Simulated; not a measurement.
# MnHO2: which magnetic order is lowest, part 2 of 2

Wanted: the moments of MnHO2 and the energy of each order that was tried.

Plane-wave spin-polarised DFT; first run at PBE; each input names its own settings.

So far, largest site moment (μB): step 2 (start 1: ferro ++) 3.21; step 3 (start 2: antiferro q=(1/2,1/2,0) +−+−) 3.08; step 4 (run 3 (antiferro +−)) 3.04.

In doubt: warnings of the run leave room for a lower electronic state (step 5), so energies may not be the lowest and differences between runs may mislead.

### 5. Run 4 (antiferro q=(0,1/2,1/2) +−+−)

Level of this step: PBE; plane-wave spin-polarised DFT, collinear, default PAW files, self-consistent single point.

A self-consistent run from these starting moments shows which magnetic state they lead to.

This order needs a doubled cell of 16 atoms.

The input, input.yaml:

```yaml
crystal:
  lattice:
    - [2.89297254, 0.0, 0.0]
    - [0.0, 8.8809581806, 0.0]
    - [0.0, 4.4404790903, 5.2370976937]
  atoms:
    - { symbol: Mn, position: [0.5, 0.8577024, 0.51205833], spin: 4.5 }
    - { symbol: Mn, position: [0.5, 0.3577024, 0.51205833], spin: -4.5 }
    - { symbol: Mn, position: [0.0, 0.38023927, 0.01205833], spin: 4.5 }
    - { symbol: Mn, position: [0.0, 0.88023927, 0.01205833], spin: -4.5 }
    - { symbol: H, position: [0.5, 0.141420855, 0.0280094] }
    - { symbol: H, position: [0.5, 0.641420855, 0.0280094] }
    - { symbol: H, position: [0.0, 0.08056974, 0.5280094] }
    - { symbol: H, position: [0.0, 0.58056974, 0.5280094] }
    - { symbol: O, position: [0.5, 0.184807605, 0.13412394] }
    - { symbol: O, position: [0.5, 0.684807605, 0.13412394] }
    - { symbol: O, position: [0.5, 0.5639844, 0.87963403] }
    - { symbol: O, position: [0.5, 0.0639844, 0.87963403] }
    - { symbol: O, position: [0.0, 0.30638157, 0.37963403] }
    - { symbol: O, position: [0.0, 0.80638157, 0.37963403] }
    - { symbol: O, position: [0.0, 0.931068455, 0.63412394] }
    - { symbol: O, position: [0.0, 0.431068455, 0.63412394] }
magnetization:
  spin_polarized: true
kpoints:
  mp_grid: { grid: [8, 4, 4] }
hamiltonian:
  xc: pbe
scf:
  occupations: { method: fermi_dirac, width: 0.1 }
checkpoint:
  write: ground.run
  compress: false
  write_wavefunctions: false
  write_every: 100000
```

Started as:

```
> dft run input.yaml --threads 4 --pin off --max-ram 8192MiB --backend cpu --events-out ev --progress --plain --runs-dir out
```

Numbers of over 12 decimals in the logs are rounded to 6 here.

The log of the run:

```text
[...]
Crystal: 16 atoms, lattice volume = 134.553 Å³
Basis set: ecut = 420 eV, 2639 PW (Γ)
Bands: 81, of which v1, the nominal top of the filled ones, is band 56 counted from 1 (55 counted from 0)
Symmetry: 2 space group operations
[...]
k-points: 50 of 128 (time reversal used)
[...]
Starting moments: Σ|m| = 18 μB on 4 of 16 sites
[...]
Free energy (F): -20200.897073 eV
[...]
Internal energy: -20200.854349 eV  (E = F + TS)
E sigma→0 (E₀):  -20200.875711 eV
Entropy (-TS):   -0.042723 eV (-2.670 meV/atom)
Fermi energy:    10.120929 eV
[...]
[key lines of the parts left out:]
SCF converged after 14 iterations
Magnetization: 0.0000 μB (56.0000 up, 56.0000 down)
```

Wall time 22 s (4 threads of Arm Neoverse V2, shared host); peak memory 0.95 GiB.

The run ends antiferromagnetic, with moments up to 3.18 μB, 9.18 meV an atom below the first run in free energy.

### 6. Run 5 (antiferro q=(1/2,1/2,1/2) +−+−)

This order needs a doubled cell of 16 atoms.

This run holds the same structure in another cell (a 2.893 → 5.786 Å, b 8.881 → 5.300 Å, c 6.866 → 5.983 Å, α 49.7 → 74.7°, β 90.0 → 61.1°, γ 90.0 → 56.9°).

The input, input.yaml:

```yaml
crystal:
  lattice:
    - [5.78594508, 0.0, 0.0]
    - [2.89297254, 4.4404790903, 0.0]
    - [2.89297254, 0.0, 5.2370976937]
  atoms:
    - { symbol: Mn, position: [0.88023927, 0.22746313, 0.51205833], spin: 4.5 }
    - { symbol: Mn, position: [0.38023927, 0.22746313, 0.51205833], spin: -4.5 }
    - { symbol: Mn, position: [0.6077024, 0.77253687, 0.01205833], spin: 4.5 }
    - { symbol: Mn, position: [0.1077024, 0.77253687, 0.01205833], spin: -4.5 }
    - { symbol: H, position: [0.080569745, 0.31085111, 0.0280094] }
    - { symbol: H, position: [0.580569745, 0.31085111, 0.0280094] }
    - { symbol: H, position: [0.39142086, 0.68914888, 0.5280094] }
    - { symbol: H, position: [0.89142086, 0.68914888, 0.5280094] }
    - { symbol: O, position: [0.931068455, 0.50373915, 0.13412394] }
    - { symbol: O, position: [0.431068455, 0.50373915, 0.13412394] }
    - { symbol: O, position: [0.80638157, 0.00760283, 0.87963403] }
    - { symbol: O, position: [0.30638157, 0.00760283, 0.87963403] }
    - { symbol: O, position: [0.3139844, 0.99239717, 0.37963403] }
    - { symbol: O, position: [0.8139844, 0.99239717, 0.37963403] }
    - { symbol: O, position: [0.434807605, 0.49626085, 0.63412394] }
    - { symbol: O, position: [0.934807605, 0.49626085, 0.63412394] }
magnetization:
  spin_polarized: true
kpoints:
  mp_grid: { grid: [5, 5, 4] }
hamiltonian:
  xc: pbe
scf:
  occupations: { method: fermi_dirac, width: 0.1 }
checkpoint:
  write: ground.run
  compress: false
  write_wavefunctions: false
  write_every: 100000
```

The log of the run:

```text
[...]
Crystal: 16 atoms, lattice volume = 134.553 Å³
Basis set: ecut = 420 eV, 2611 PW (Γ)
Bands: 81, of which v1, the nominal top of the filled ones, is band 56 counted from 1 (55 counted from 0)
Symmetry: 2 space group operations
[...]
k-points: 33 of 100 (time reversal used)
[...]
Starting moments: Σ|m| = 18 μB on 4 of 16 sites
[...]
Free energy (F): -20201.195352 eV
[...]
Internal energy: -20201.183967 eV  (E = F + TS)
E sigma→0 (E₀):  -20201.189660 eV
Entropy (-TS):   -0.011385 eV (-0.712 meV/atom)
Fermi energy:    10.076428 eV
[...]
[key lines of the parts left out:]
SCF converged after 12 iterations
Magnetization: 0.0000 μB (56.0000 up, 56.0000 down)
```

Run time: 14 s. Hardware: 4 threads; peak memory 0.79 GiB.

The run ends antiferromagnetic, with moments up to 3.08 μB, 27.8 meV an atom below the first run in free energy.

### 7. The states side by side

Lowest of the starts tried; no proof of the ground state. Ranking, by row:

```tsv
typed order	final state	order kept	energy over the lowest (meV an atom)	energy (meV a magnetic atom)	largest moment (μB)	net moment (μB a cell)	atoms
antiferro q=(1/2,1/2,1/2) +-+-	antiferromagnetic	yes	0	0	3.076	0	16
antiferro q=(1/2,1/2,0) +-+-	antiferromagnetic	yes	1.344	5.377	3.079	0	16
antiferro +-	antiferromagnetic	yes	10.42	41.67	3.037	0	8
antiferro q=(0,1/2,1/2) +-+-	antiferromagnetic	yes	18.64	74.57	3.185	0	16
ferro ++	ferromagnetic	yes	27.82	111.3	3.211	7.94	8
```

### 8. Check by the couplings

Couplings from a run on the lowest state (constrained moments), the nearest shells, then any above a tenth of the largest J:

```tsv
pair	distance (Å)	mean J (meV)	range within the shell (meV)
Mn–Mn	2.89	-15.8	0
Mn–Mn	3.61	-6.10	0.66
Mn–Mn	3.85	-1.96	1.9
Mn–Mn	4.44	-0.133	0
Mn–Mn	5.24	-0.637	0
Mn–Mn	5.30	-0.0732	0
Mn–Mn	5.46	-0.176	0.099
Mn–Mn	5.62	-0.0794	0.27
```

With E = −Σ J e·e over ordered pairs, summed pair by pair out to 8.98 Å, the orders cost (meV a magnetic atom):

```tsv
typed order	self-consistent	from the couplings
antiferro q=(1/2,1/2,1/2) +-+-	0.0	0.0
antiferro q=(1/2,1/2,0) +-+-	5.4	11.3
antiferro +-	41.7	42.1
antiferro q=(0,1/2,1/2) +-+-	74.6	72.7
ferro ++	111.3	107.8
```

### 9. Outcome

```yaml
lowest_state_found: antiferromagnetic (typed antiferro q=(1/2,1/2,1/2) +−+−)
largest_site_moment_in_that_state: 3.08 μB
net_moment_a_cell_in_that_state: 0 μB
next_state: antiferromagnetic, 5.38 meV a magnetic atom higher
```

What this shows: Of the runs that finished, the antiferromagnetic state from the start «antiferro q=(1/2,1/2,1/2) +−+−» lies lowest, with moments up to 3.08 μB, 5.4 meV a magnetic atom below the next, another antiferromagnetic state. The moments on Mn change by no more than 6 % between the orders, so they keep their size. The couplings rank the orders as the self-consistent runs do; the largest miss is 5.89 meV, on an order at 5.38 meV.

What this leaves open: The k meshes of the cells are not all equivalent, which blurs small differences. Only free energies at a smearing of 0.1 eV are compared; with states at the Fermi level the differences shift at zero width. Only 5 distinct end states were reached, which is no proof of the ground state: further patterns and wavevectors are not in the ranking. The cell is a computed entry of a database, at its computed volume; whether it is the phase that this substance takes at low temperature was not checked, so the results belong to this structure alone.

[Logs and program files are shortened in this print: banners, set-up blocks, solver, clock and traceback lines can be left out without a mark of their own.]

[Logs are printed without paths, hosts, clocks, repeated set-up lines and the standing remarks that a program may print on its own settings, such as how far it seeks lower states.]

[Hosts, paths, dates, database ids (printed as entryN), source tags and the programs' standing remarks are cut or masked in the printed files.]

[Where a cell is said to come from a database of computed structures, the database is the Materials Project.]
